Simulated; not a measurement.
# How the geometry moves the gap of TePb (Fm-3m)

Aim: gaps of TePb (Fm-3m) at the database cell and after a full relaxation.

Main program and level: unnamed code; PBE, HSE06 and G0W0, plane waves, PAW.

**What was measured.**

- Gap 0.19 eV: direct gap at L; earlier experiment (Expt. column of Table 1); 4 K; bulk crystal (literature value) (quoted in “Electronic band structure of epitaxial PbTe (111) thin films observed by angle-resolved photoemission spectroscopy”, 2017, arxiv:1704.07516).

- Gap 0.37 eV: thermally activated gap from Seebeck maximum; Seebeck coefficient maximum; bulk crystal (Bridgman-grown p-type crystal, maximum near 450-500 K) (“Site-Specific Contributions to the Band Inversion in a Topological Crystalline Insulator”, 2015, arxiv:1506.06328).

- Gap 0.32 eV: direct gap at L; earlier experiment (Expt. column of Table 1); 300 K; bulk crystal (literature value) (quoted in “Electronic band structure of epitaxial PbTe (111) thin films observed by angle-resolved photoemission spectroscopy”, 2017, arxiv:1704.07516).

This is a report of a sequence of runs, with most program output left out.

## Step 1: The starting structure

Symmetry: Fm-3m, No. 225, cubic system. Conventional cell: a = 6.462 Å, b = 6.462 Å, c = 6.462 Å, α = 90.00°, β = 90.00°, γ = 90.00°. Nearest to Te lie 6 Pb at 3.23 Å. Pb has 6 Te at 3.23 Å nearest. Farther neighbours and most contacts between anions are not listed.

The cell and positions come from the Crystallography Open Database and are kept as given unless a step says otherwise. Spin-orbit coupling is left out unless a step names it. The default PAW set here is soft_2. Its files were made with PBE.

## Step 2: PBE bands at the given cell

The cheap functional maps the bands first; the places of the edges decide which points the dearer methods must see.

This step: DFT, PBE, plane waves, PAW.

The input, input.yaml:

```yaml
crystal:
  lattice:
    - [0.0, 3.231, 3.231]
    - [3.231, 0.0, 3.231]
    - [3.231, 3.231, 0.0]
  atoms:
    - { symbol: Te, position: [0.5, 0.5, 0.5] }
    - { symbol: Pb, position: [0.0, 0.0, 0.0] }
kpoints:
  mp_grid: { grid: [6, 6, 6] }
  band_path:
    path:
      - [[0.0, 0.0, 0.0], [0.5, 0.0, 0.5], [0.625, 0.25, 0.625]]
      - [[0.375, 0.375, 0.75], [0.0, 0.0, 0.0], [0.5, 0.5, 0.5], [0.5, 0.25, 0.75], [0.5, 0.0, 0.5]]
    npoints: 10
hamiltonian:
  xc: pbe
scf:
  occupations: { method: fermi_dirac, width: 0.02 }
  n_extra_bands: 4
output:
  eigenvalues: true
  write_density: true
  write_potential: true
  elf: true
  volumetric_format: npy
```

Run with:

```console
$ dft run input.yaml --threads 3 --pin off --max-ram 92160MiB --backend cuda --events-out ev --progress --plain --runs-dir out --devices 1 --max-vram 13GiB
```

Run time: 3.6 s. Hardware: 1 × NVIDIA H100 80GB HBM3 (shared by 6 runs) with 3 threads of AMD EPYC 7R13 (Zen 3), shared host; peak memory 0.94 GiB.

This step gave:

| Item | Value |
| --- | --- |
| filled bands | 15 |
| gap | 0.7302 eV |
| valence top at | L |
| conduction bottom at | L |
| least direct gap | 0.7302 eV |

The gap is direct, at (0.500, 0.500, 0.500).

## Step 3: The relaxed cell

Cell and ions were relaxed with PBE; that run is not shown. It left this cell:

It takes space group Fm-3m (No. 225, cubic). The conventional cell has a = 6.572 Å, b = 6.572 Å, c = 6.572 Å, α = 90.00°, β = 90.00°, γ = 90.00°. Te has 6 Pb at 3.29 Å nearest. Nearest to Pb lie 6 Te at 3.29 Å. Farther neighbours and most contacts between anions are not listed.

## Step 4: PBE at the relaxed cell

The cell differs from the one that the last finished run ended in (a 4.569 → 4.647 Å, b 4.569 → 4.647 Å, c 4.569 → 4.647 Å).

input.yaml, the sections that differ from step 2:

```yaml
crystal:
  lattice:
    - [0.0, 3.2860539682, 3.2860539682]
    - [3.2860539682, 0.0, 3.2860539682]
    - [3.2860539682, 3.2860539682, 0.0]
  atoms:
    - { symbol: Te, position: [0.5, 0.5, 0.5] }
    - { symbol: Pb, position: [0.0, 0.0, 0.0] }
output:
  eigenvalues: true
# kpoints, hamiltonian, scf: as in step 2
```

The job ended after 3.7 s (1 × NVIDIA H100 80GB HBM3 (shared by 6 runs) with 3 threads; peak memory 0.93 GiB).

This step gave:

| Quantity | Value |
| --- | --- |
| gap | 0.8304 eV |
| valence top at | L |
| conduction bottom at | L |
| least direct gap | 0.8304 eV |

The gap is direct, at (0.500, 0.500, 0.500).

## Step 5: HSE06 at the relaxed cell

HSE06 mixes in a quarter of exact exchange at short range. Exchange couples all pairs of k points, which makes a full band path dear, so levels are read on the mesh and at chosen points.

This step: DFT, HSE06, plane waves, PAW.

input.yaml, the sections that differ from step 4:

```yaml
kpoints:
  mp_grid: { grid: [4, 4, 4] }
  band_path:
    path:
      - [0.0, 0.0, 0.0]
      - [0.5, 0.0, 0.5]
      - [0.625, 0.25, 0.625]
      - [0.375, 0.375, 0.75]
      - [0.5, 0.5, 0.5]
      - [0.5, 0.25, 0.75]
    npoints: 1
hamiltonian:
  xc: hse06
scf:
  occupations: { method: fixed }
  n_extra_bands: 4
# crystal, output: as in step 4
```

Elapsed: 9.5 s, on 1 × NVIDIA H100 80GB HBM3 (shared by 6 runs) with 3 threads; peak memory 1.1 GiB.

This step gave:

* gap: 1.239 eV
* valence top at: L
* conduction bottom at: L
* least direct gap: 1.239 eV

The gap stands +0.41 eV against PBE.

## Step 6: G0W0 at the relaxed cell

Now the one-shot GW correction: screening in the RPA, then the self-energy of the levels asked for.

This step: G0W0 on PBE, plane waves, PAW.

The input, input.yaml:

```yaml
crystal:
  lattice:
    - [0.0, 3.2860539682, 3.2860539682]
    - [3.2860539682, 0.0, 3.2860539682]
    - [3.2860539682, 3.2860539682, 0.0]
  atoms:
    - { symbol: Te, position: [0.5, 0.5, 0.5] }
    - { symbol: Pb, position: [0.0, 0.0, 0.0] }
kpoints:
  mp_grid: { grid: [4, 4, 4] }
hamiltonian:
  xc: pbe
scf:
  occupations: { method: fixed }
gw:
  n_empty_bands: 211
  ecut_chi: 120
  qp_bands: [v2, c2]
  qp_kpoints: band_edges
  screening: { model: contour_deformation }
```

It took 10 s on 1 × NVIDIA H100 80GB HBM3 (shared by 6 runs) with 3 threads; peak memory 1.2 GiB.

Numbers from this step:

```
bands summed                                 : 226
RPA ε∞ on this mesh (eigenvalues)            : 32.59, 32.59, 32.59
plane waves in the screening matrix          : 181
G0W0 gap on the mesh                         : 1.060 eV
k of the valence top                         : 0, 0, -0.5
k of the conduction bottom                   : 0, 0, -0.5
starting gap on the mesh                     : 0.8295 eV
least direct G0W0 gap on the computed points : 1.060 eV
```

The gap on the mesh goes from 0.83 eV to 1.06 eV, a correction of +0.23 eV. Between the two edge states, bare exchange in place of the xc potential would open the gap by 4.24 eV, and correlation takes back 4.01 eV.

## Step 7: G0W0 at the given cell

input.yaml, the sections that differ from step 6:

```yaml
crystal:
  lattice:
    - [0.0, 3.231, 3.231]
    - [3.231, 0.0, 3.231]
    - [3.231, 3.231, 0.0]
  atoms:
    - { symbol: Te, position: [0.5, 0.5, 0.5] }
    - { symbol: Pb, position: [0.0, 0.0, 0.0] }
gw:
  n_empty_bands: 201
  ecut_chi: 120
  qp_bands: [v2, c2]
  qp_kpoints: band_edges
  screening: { model: contour_deformation }
# kpoints, hamiltonian, scf: as in step 6
```

Wall time 6 s (1 × NVIDIA H100 80GB HBM3 (shared by 6 runs) with 3 threads); peak memory 1.1 GiB; 10 s of CPU time.

Numbers from this step:

```yaml
bands_summed: 216
rpa_eps_infinity_on_this_mesh_eigenvalues: 39.10, 39.10, 39.10
plane_waves_in_the_screening_matrix: 181
g0w0_gap_on_the_mesh: 0.9349 eV
k_of_the_valence_top: 0, 0, -0.5
k_of_the_conduction_bottom: 0, 0, -0.5
starting_gap_on_the_mesh: 0.7297 eV
least_direct_g0w0_gap_on_the_computed_points: 0.9349 eV
```

The gap on the mesh goes from 0.73 eV to 0.93 eV, a correction of +0.21 eV. Between the two edge states, bare exchange in place of the xc potential would open the gap by 4.15 eV, and correlation takes back 3.95 eV.

## Step 8: Together

G0W0 rows are gaps on the mesh, lowered by the amount that the mesh misses the start's edges, a rough step that assumes the same correction there.

| level | given cell (eV) | relaxed cell (eV) | change (eV) |
| --- | --- | --- | --- |
| PBE | 0.73 | 0.83 | +0.10 |
| HSE06 | - | 1.24 | - |
| G0W0@PBE | 0.93 | 1.06 | +0.12 |

## Step 9: Outcome

```yaml
volume_change: +5.2 %
pbe_given_cell: 0.73 eV
pbe_relaxed_cell: 0.83 eV
hse06_relaxed_cell: 1.24 eV
g0w0_pbe_relaxed_cell: 1.06 eV
g0w0_pbe_given_cell: 0.93 eV
known_limits: not at the basis limit; model gap, bands may invert with spin-orbit coupling; mesh may overstate the screening; no spin-orbit coupling; coarse k mesh
```

Relaxation changes the volume by +5.2 % and the gap by +0.10 eV (PBE) and +0.12 eV (G0W0@PBE). Against experiment, by G0W0@PBE at the given cell: the gap of 0.93 eV lies +0.56 eV from the measured 0.37 eV (transport, 2015). The calculation has static nuclei and no excitons; a measured gap holds zero-point and thermal motion, which in such lone-pair compounds can raise it as well as lower it. With atoms this heavy the missing spin-orbit coupling can matter too. Bands and cutoff are finite, so the gap is not at the basis limit. The miss can reach some tenths of an eV and take either sign; the mesh is an error of its own. The 4×4×4 mesh is coarse for this cell (its supercell is 18 Å along the shortest edge). The RPA ε∞ on it, from the PBE start, is 39.10; such meshes misread the long-range screening, most where the gap is narrow. Where an edge is built on 6p states of lead, bismuth or thallium, scalar-relativistic gaps usually stand too wide, by a few tenths to over one eV. With atoms this heavy and so narrow a gap, spin-orbit coupling can invert the bands. These scalar-relativistic gaps are then model values, not to be set against experiment, and a spin-orbit change taken from DFT can't simply be added. The RPA ε∞ on this mesh reaches over 25; with a narrow direct gap a coarse mesh can overstate it, and the correction is then too small.

[Paths, hosts, dates, memory and timing lines, banners, echoed tables and standing remarks are left out of the program output.]

[Logs are printed without paths, hosts, clocks, repeated set-up lines and the standing remarks that a program may print on its own settings, such as how far it seeks lower states.]

[Runs of the session that timed out or met a known fault of the program may be left out.]

[Cells called generated may have been cut or substituted from an entry of the Crystallography Open Database or the Materials Project.]

[Hosts, paths, dates, database ids (printed as entryN), source tags and the programs' standing remarks are cut or masked in the printed files.]
